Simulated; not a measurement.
## SrO (Fm-3m):V_Sr-H2, thermodynamic levels from a 54-atom cell

Wanted: the transition levels of a complex in SrO (Fm-3m), from a cell of 54 host atoms with 1 Sr taken out and 2 H put in.

Main program and level: unnamed code; place-levels on r2SCAN runs: charge-transition levels and formation energies with image-charge correction and potential alignment at the atomic sites; PAW set soft_1.

**1. Starting point**

The cell holds 55 atoms: 26 Sr, 27 O and 2 H. Cell: a = 10.947 Å, b = 10.947 Å, c = 10.947 Å, α = 60.0°, β = 60.0°, γ = 60.0°. It derives from SrO (space group Fm-3m). Nearest the centre at fractional (0.500, 0.500, 0.500): H55 at 1.58 Å, H54 at 1.58 Å, O29 at 2.58 Å, O47 at 2.58 Å, O35 at 2.58 Å, O33 at 2.58 Å, O51 at 2.58 Å, O45 at 2.58 Å.

Screening for the image-charge correction: ε∞ = 3.86, ε0 = 21.43, computed on the host (DFPT, PBEsol, on the r2SCAN cell), and a cell off the functional's own equilibrium shifts the ionic part.

The cell's shortest repeat is 10.9 Å.

**2. Charge states**

Levels follow from differences of total energies between charge states, each relaxed by itself.

Random displacements of about 0.05 Å break the site symmetry at the start, so that the relaxation can reach a distorted minimum if there is one. Forces are taken at one point at (¼, ¼, ¼). The cell holds 1 electron fewer than the neutral one, with a uniform background that keeps it neutral on the whole. The electron count is odd, so at least one spin is unpaired; this run locks the moment at 1 μB.

The sampling was tested on the host first: at the k-points planned (1x1x1 shifted 0.25 0.25 0.25) its energy lies 0.003 eV an atom from the dense-mesh value, under the bound of 0.02 eV set for this test; that bounds the host's error, not the defect's.

One of the inputs; charge, spin and start change from state to state.

Input file qp1_M1.relax/input.yaml:

```yaml
crystal:
  lattice:
    - [0.0, 7.74040792, 7.74040792]
    - [7.74040792, 0.0, 7.74040792]
    - [7.74040792, 7.74040792, 0.0]
  atoms:
    - { symbol: Sr, position: [0.16666667, 0.16666667, 0.16666667] }
    - { symbol: O, position: [0.0, 0.0, 0.0] }
[... 6 atom lines left out ...]
    - { symbol: Sr, position: [0.16666667, 0.5, 0.5] }
[... 1 atom line left out ...]
    - { symbol: Sr, position: [0.16666667, 0.5, 0.83333333] }
[... 3 atom lines left out ...]
    - { symbol: Sr, position: [0.16666667, 0.83333333, 0.5] }
[... 5 atom lines left out ...]
    - { symbol: Sr, position: [0.5, 0.16666667, 0.5] }
[... 1 atom line left out ...]
    - { symbol: Sr, position: [0.5, 0.16666667, 0.83333333] }
[... 1 atom line left out ...]
    - { symbol: Sr, position: [0.5, 0.5, 0.16666667] }
[... 2 atom lines left out ...]
    - { symbol: Sr, position: [0.5, 0.5, 0.83333333] }
    - { symbol: O, position: [0.33333333, 0.33333333, 0.66666667] }
    - { symbol: Sr, position: [0.5, 0.83333333, 0.16666667] }
[... 1 atom line left out ...]
    - { symbol: Sr, position: [0.5, 0.83333333, 0.5] }
    - { symbol: O, position: [0.33333333, 0.66666667, 0.33333333] }
[... 1 atom line left out ...]
    - { symbol: O, position: [0.33333333, 0.66666667, 0.66666667] }
[... 2 atom lines left out ...]
    - { symbol: Sr, position: [0.83333333, 0.16666667, 0.5] }
[... 3 atom lines left out ...]
    - { symbol: Sr, position: [0.83333333, 0.5, 0.16666667] }
[... 1 atom line left out ...]
    - { symbol: Sr, position: [0.83333333, 0.5, 0.5] }
    - { symbol: O, position: [0.66666667, 0.33333333, 0.33333333] }
[... 1 atom line left out ...]
    - { symbol: O, position: [0.66666667, 0.33333333, 0.66666667] }
[... 3 atom lines left out ...]
    - { symbol: O, position: [0.66666667, 0.66666667, 0.33333333] }
[... 2 atom lines left out ...]
    - { symbol: H, position: [0.602162, 0.397838, 0.602162] }
    - { symbol: H, position: [0.602162, 0.602162, 0.397838] }
  host:
    repeats: [3, 3, 3]
    atoms:
      - { symbol: Sr, position: [0.5, 0.5, 0.5] }
      - { symbol: O, position: [0.0, 0.0, 0.0] }
total_charge: 1
basis:
  ecutwfc: 500
  xc_grid: 2
hamiltonian:
  xc: r2scan
  pseudopotentials: { kind: paw, paw: { folder: soft_1 } }
kpoints:
  mp_grid: { grid: [1, 1, 1], shift: [0.25, 0.25, 0.25] }
magnetization:
  spin_polarized: true
  initial_magnetization: 1
  spin_locking: { lock_magnetization: hard }
scf:
  occupations: { method: fixed }
  max_iter: 80
output:
  forces: true
  charged_corrections:
    epsilon: 3.86
    static_epsilon: 21.43
    defect_position: [0.5, 0.5, 0.5]
relax:
  f_tol: 0.02
  max_steps: 80
  random_displacement: { amplitude: 0.05, seed: 9728 }
checkpoint:
  write: "../qp1_M1.relax.run"
  compress: false
  write_wavefunctions: true
  write_every: 100000
```

Started as:

```bash
> dft run input.yaml --threads 4 --pin off --max-ram 15073MiB --backend cpu --events-out ev --progress --plain --runs-dir out
```

Defect states can disperse in a cell of this size, so the energy is taken again at a 2×2×2 shifted mesh, on the relaxed structure.

The run of this state that the levels use, under r2SCAN:

Input file qp1_M1.point/input.yaml:

```yaml
crystal:
  checkpoint: "../qp1_M1.relax.run"
  host: checkpoint
total_charge: 1
basis:
  ecutwfc: 500
  xc_grid: 2
hamiltonian:
  xc: r2scan
  pseudopotentials: { kind: paw, paw: { folder: soft_1 } }
kpoints:
  mp_grid: { grid: [2, 2, 2], shift: [0.5, 0.5, 0.5] }
magnetization:
  spin_polarized: true
  initial_magnetization: 1
  spin_locking: { lock_magnetization: hard }
scf:
  occupations: { method: fermi_dirac, width: 0.01 }
  max_iter: 80
output:
  forces: true
  eigenvalues: true
  charged_corrections:
    epsilon: 3.86
    static_epsilon: 21.43
    defect_position: [0.5, 0.5, 0.5]
  eigenstates: { localisation: true }
  populations: true
  efg: {}
checkpoint:
  read: "../qp1_M1.relax.run"
  write: "../qp1_M1.point.run"
  compress: false
  write_wavefunctions: false
  write_every: 100000
```

Relaxations under r2SCAN at one point at (¼, ¼, ¼); times on 4 threads of Arm Neoverse V1, shared host:

```csv
charge,moment (μB),occupations,outcome,steps,largest displacement against the far atoms (Å),time
0,0,fixed,converged,7,0.19,2.6 min
0,2,fixed,converged,8,0.30,9.7 min
+1,1,fixed,converged,8,0.21,9.6 min
```

Single points under r2SCAN at a 2×2×2 shifted mesh; times on 4 threads of Arm Neoverse V1, shared host:

```csv
charge,moment (μB),occupations,outcome,time
0,0,fermi-dirac,converged,2.4 min
0,2,fermi-dirac,converged,7.1 min
+1,1,fermi-dirac,converged,8.1 min
```

Distances (Å) from the ideal centre to the nearest atoms after relaxation with r2SCAN:

```csv
charge,moment (μB),1.,2.,3.,4.,5.,6.
0,0,H 1.58,H 1.58,O 2.54,O 2.54,O 2.75,O 2.76
0,2,H 1.78,H 1.78,O 2.75,O 2.75,O 2.80,O 2.81
+1,1,H 1.58,H 1.58,O 2.54,O 2.54,O 2.76,O 2.77
```

**3. place-levels, r2SCAN**

A charged cell interacts with its images and the background, and its potential has another zero than the host's. place-levels removes the first by a point-charge model, screened by the static dielectric constant since the ions have relaxed around the charge, and the second by comparing potentials at atoms far from the defect.

The host is a run of the defect-free crystal in the same cutoffs, grids and k-points, so that basis and sampling errors cancel in part in the differences. Its band edges come from a run of the primitive cell that searches the zone for them. Chemical potentials are energies per atom of Sr (fcc) and H (H2 molecule), run with the same functional and cutoff.

Input file levels.point.yaml:

```yaml
host:
  run: host.point.run
  levels_from: { run: edges.point.run }
states: [q0.point.run, q0_M2.point.run, qp1_M1.point.run]
geometry_from:
  q0.point.run: q0.relax.run
  q0_M2.point.run: q0_M2.relax.run
  qp1_M1.point.run: qp1_M1.relax.run
chemical_potentials:
  Sr:
    energy: -3555.131429
    dataset: "<sha256 of the dataset>"
  H:
    energy: -15.945394
    dataset: "<sha256 of the dataset>"
epsilon: 3.86
static_epsilon: 21.43
vertical:
  - { from: qp1_M1.point.run, to: qp1_M1.point_neutral.run }
```

Started as:

```bash
> dft place-levels levels.point.yaml -- --threads 4 --pin off --max-ram 15073MiB
```

Numbers of over 12 decimals in the logs are rounded to 6 here.

What it wrote:

```text
[... repeated set-up lines and file paths are left out, and long positions are rounded to six places ...]
(+1/0) 0.000 eV above the valence edge (-0.047 eV without the band-filling correction), 3.799 eV under the conduction edge
formation energy of charge +1: +3.314 eV with the Fermi level at the valence edge
formation energy of charge 0: +3.314 eV with the Fermi level at the valence edge
vertical +1 to 0: no energy, since no alignment is typed
  the change from vertical[0].from (qp1_M1.point.run) to vertical[0].to (qp1_M1.point_neutral.run): by its potential at epsilon 3.86 it stands at 0.379 0.406 0.405, with an rms radius of about 5.0 Å (2.7 2.9 2.9 Å across the planes of the cell's vectors); [...]
  edges by r2scan of host.levels_from (edges.point.run), its mesh sampled to repeats of 32.84 Å (the valence edge +0.086 eV and the conduction edge -0.223 eV from those of the host's own run), gap 3.799 eV; the host is sampled to repeats of 21.89 Å
  the defect's cells are sampled to repeats of 21.89 Å, like sampling
  charge +1: -107911.8615 eV with its correction of -0.270 eV, at epsilon 21.43, aligned at sites: -0.3693 eV, mean over 21 atomic sites at or beyond 5.47 Å from the defect at [0.5000, 0.5000, 0.5000], with +0.000000 for the charge's moments and without [...]
  states[2] (qp1_M1.point.run): levels filled in part (TS 0.005 eV): its energy is of no whole electron's
  charge 0: +0.000 eV for its dipole among its images, +0.000 omitted
  charge 0: states[1] (q0_M2.point.run) stands 3.921 eV higher, with a moment of 2.00 μB against 0.00
  of states[2] (qp1_M1.point.run): it parts from the run at its places by a charge that spreads by about 2.9 Å along one vector (1.5 Å or more is wide), by its potential at epsilon 3.86, taken for that of held ions (one typed too small widens it), where the [...]
  of states[0] (q0.point.run): its alignment with the host at atomic sites is doubtful: the cell is too small to show whether the defect's potential has decayed: take a larger one
  of states[1] (q0_M2.point.run): its alignment with the host at atomic sites is doubtful: the cell is too small to show whether the defect's potential has decayed: take a larger one; [...]
  vertical[0].from (qp1_M1.point.run): levels filled in part (TS 0.005 eV): its energy is of no whole electron's
  of vertical[0].from (qp1_M1.point.run): stability_check_not_made; [...]
```

It took 0.36 s on 4 threads of Arm Neoverse V1, shared host.

Under r2SCAN the gap is 3.80 eV, (+1/0) 0.00 (with band filling) eV.

Levels between the charges placed, in eV above the valence top:

```csv
,gap (eV),(+1/0)
r2SCAN,3.80,0.00
```

Corrections by state:

```csv
charge,moment (μB),image terms and alignment (eV),band filling (eV),ε used,"over the lowest of its charge, as the program ranks them, band filling apart (eV)"
+1,1.0,-0.270,-0.047,21.43,0.000
0,0.0,0.000,-,-,0.000
0,2.0,0.000,-,-,3.921
```

The charged structures listed were also run neutral, and place-levels reads from each pair, by the potential or the spins, how wide the charge is by which they differ; that can be the carrier of either run.

```csv
charge,rms radius (Å),spread where it is widest against the cell (Å),wide from (Å),reading
+1,5.0,2.94,1.55,wide
```

The neutral runs of these pairs need not share the spin of the lowest neutral state, and very wide values only mean spread over the cell.

From the program's caveats on the states, each cut to its opening words:

- charge +1 (1 μB): it parts from the run at its places by a charge that spreads by about 2.9 Å along one vector (1.5 Å or more is wide), by its potential at epsilon 3.86, taken [...]
- charge +1 (1 μB): a band-filling correction moves a carrier to the host's band edge, which changes its energy by -0.047 eV
- charge +1 (1 μB), 0, 0 (2 μB): its alignment with the host at atomic sites is doubtful: the cell is too small to show whether the defect's potential has decayed: take a larger one
- charge +1 (1 μB), 0 (2 μB): flagged: stability check not made
- charge 0 (2 μB): its moments are held at its close (magnetization.spin_locking), by a field of 1.754 eV a Bohr magneton, and its energy and levels are of the state that this [...]

The host's formation energy from the elements is -2.976 eV per atom; it sets how far the chemical potentials can move.

Formation energies (eV), O-rich (Δμ(O) = 0.00 eV, Δμ(Sr) = -5.95 eV, Δμ(H) = 0.00 eV):

```csv
charge,Fermi level at the valence top,at the conduction bottom
+1,-2.64,1.16
0,-2.64,-2.64
```

Formation energies (eV), Sr-rich (Δμ(Sr) = 0.00 eV, Δμ(O) = -5.95 eV, Δμ(H) = 0.00 eV):

```csv
charge,Fermi level at the valence top,at the conduction bottom
+1,3.31,7.11
0,3.31,3.31
```

**4. The same at the relaxations' own k-points**

The relaxations' own energies give the levels at their sampling, for comparison.

Input file levels.relax_mesh.yaml:

```yaml
host:
  run: host.relax.run
  levels_from: { run: edges.relax.run }
states: [q0.relax.run, q0_M2.relax.run, qp1_M1.relax.run]
chemical_potentials:
  Sr:
    energy: -3555.131429
    dataset: "<sha256 of the dataset>"
  H:
    energy: -15.945394
    dataset: "<sha256 of the dataset>"
```

Started as:

```bash
> dft place-levels levels.relax_mesh.yaml -- --threads 4 --pin off --max-ram 15073MiB
```

What it wrote:

```text
[...]
formation energy of charge +1: +3.292 eV with the Fermi level at the valence edge
formation energy of charge 0: +3.292 eV with the Fermi level at the valence edge
  edges by r2scan of host.levels_from (edges.relax.run), its mesh sampled to repeats of 32.84 Å (the valence edge +0.075 eV and the conduction edge -0.477 eV from those of the host's own run), gap 3.799 eV; the host is sampled to repeats of 10.95 Å
[... the lines on each state left out ...]
```

Wall time 0.17 s (4 threads).

Levels between neighbouring charges, in eV above the valence top:

```csv
,gap (eV),(+1/0)
"one point at (¼, ¼, ¼)",3.80,0.00
a 2×2×2 shifted mesh,3.80,0.00
```

Going from one point at (¼, ¼, ¼) to a 2×2×2 shifted mesh moves formation energies against the elements by up to 0.02 eV; band-filling terms, which differ between samplings, are in these energies.

**5. place-levels, PBEsol**

PBEsol on the same structure is run to see how far the result rests on the functional, though not on the errors that semilocal functionals share; the sampling changes too, to one point at (¼, ¼, ¼), so differences hold both changes.

Input file qp1_M1.pbesol/input.yaml:

```yaml
crystal:
  checkpoint: "../qp1_M1.relax.run"
  host: checkpoint
total_charge: 1
basis:
  ecutwfc: 420
  xc_grid: 2
hamiltonian:
  xc: pbesol
  pseudopotentials: { kind: paw, paw: { folder: soft_1 }, xc_functional: pbe }
kpoints:
  mp_grid: { grid: [1, 1, 1], shift: [0.25, 0.25, 0.25] }
magnetization:
  spin_polarized: true
  initial_magnetization: 1
  spin_locking: { lock_magnetization: hard }
scf:
  occupations: { method: fermi_dirac, width: 0.01 }
  max_iter: 80
output:
  forces: true
  eigenvalues: true
  charged_corrections:
    epsilon: 3.86
    static_epsilon: 21.43
    defect_position: [0.5, 0.5, 0.5]
checkpoint:
  write: "../qp1_M1.pbesol.run"
  compress: false
  write_wavefunctions: false
  write_every: 100000
```

Run time: 70 s. Hardware: 4 threads; peak memory 2.6 GiB.

Input file levels.pbesol.yaml:

```yaml
host:
  run: host.pbesol.run
states: [q0.pbesol.run, q0_M2.pbesol.run, qp1_M1.pbesol.run]
geometry_from:
  q0.pbesol.run: q0.relax.run
  q0_M2.pbesol.run: q0_M2.relax.run
  qp1_M1.pbesol.run: qp1_M1.relax.run
chemical_potentials:
  Sr:
    energy: -3492.234176
    dataset: "<sha256 of the dataset>"
  H:
    energy: -15.609228
    dataset: "<sha256 of the dataset>"
```

Started as:

```bash
> dft place-levels levels.pbesol.yaml -- --threads 4 --pin off --max-ram 15073MiB
```

What it wrote:

```text
[...]
formation energy of charge +1: +2.876 eV with the Fermi level at the valence edge
formation energy of charge 0: +2.876 eV with the Fermi level at the valence edge
  edges by pbesol, gap 3.197 eV; the host is sampled to repeats of 10.95 Å
[... the lines on each state left out ...]
```

Run time: 0.2 s. Hardware: 4 threads.

Under PBEsol the gap is 3.20 eV, (+1/0) 0.00 (with band filling) eV.

**6. Cost and result**

Levels between neighbouring charges, in eV above each run's own valence top:

```csv
,gap (eV),(+1/0),CPU time a state at this stage (restarts are quicker than cold starts)
"r2SCAN, 2×2×2 shifted mesh",3.80,0.00,22 min
"PBEsol on r2SCAN structures, (¼, ¼, ¼)",3.20,0.00,3.5 min
```

**7. Results**

| Item | Value |
| --- | --- |
| gap of the host | 3.80 eV (r2SCAN) |
| level (plus 1/0) | 0.00 eV above the valence top (-0.05 eV above the valence top without the band-filling term) |
| lowest of the charges placed, just above the valence top (0.02 eV) | 0 |
| lowest of the charges placed, just below the conduction bottom (0.02 eV) | 0 |
| lowest formation energy at mid-gap of the charges run, O-rich | -2.64 eV |
| lowest formation energy at mid-gap of the charges run, Sr-rich | 3.31 eV |

In words: Of the charges placed (0 and +1), 0 is the lowest from 0.02 eV above the valence top to 0.02 eV below the conduction bottom, a gap of 3.80 eV. Charges below 0 were not placed, so these runs say nothing of levels that involve them. States placed: +1 at 1 μB; 0 at 0 μB and 2 μB. Other spin states or structures, where not listed, weren't placed. The program finds carriers beyond a band edge of the host and adds a band-filling term at charge +1 (-0.05 eV); steps to such a charge show no bound level, and a defect level inside a band would be read the same way. H is taken at its element; compounds, which aren't counted here, bound the chemical potentials and would shift these formation energies. The lowest formation energy (O-rich) is negative across the gap, so the defect would form by itself: these chemical potentials lie beyond what competing compounds allow, or the host is unstable against it. Going from one point at (¼, ¼, ¼) to a 2×2×2 shifted mesh moves formation energies against the elements by up to 0.02 eV; band-filling terms, which differ between samplings, are in these energies. The program doubts the alignment of potentials for at least one state, a sign that the cell is small. Limits: r2SCAN makes the gap too small and tends to spread out bound carriers; where a gas molecule sets a chemical potential or the host's formation energy, its binding is uncorrected.

[Logs are printed without paths, hosts, clocks, repeated set-up lines and the standing remarks that a program may print on its own settings, such as how far it seeks lower states.]

[Hosts, paths, dates, database ids (printed as entryN), source tags and the programs' standing remarks are cut or masked in the printed files.]

[Where a table of states has a column of steps, it counts the stored structures, which are thinned; the runs took as many ionic steps or more.]

[A defect's name tells the site on which it was built; relaxed atoms can leave that site.]

[For some hosts the program warned that the k-mesh of the response run may be too coarse for force constants and the static dielectric constant; such warnings are not shown here.]
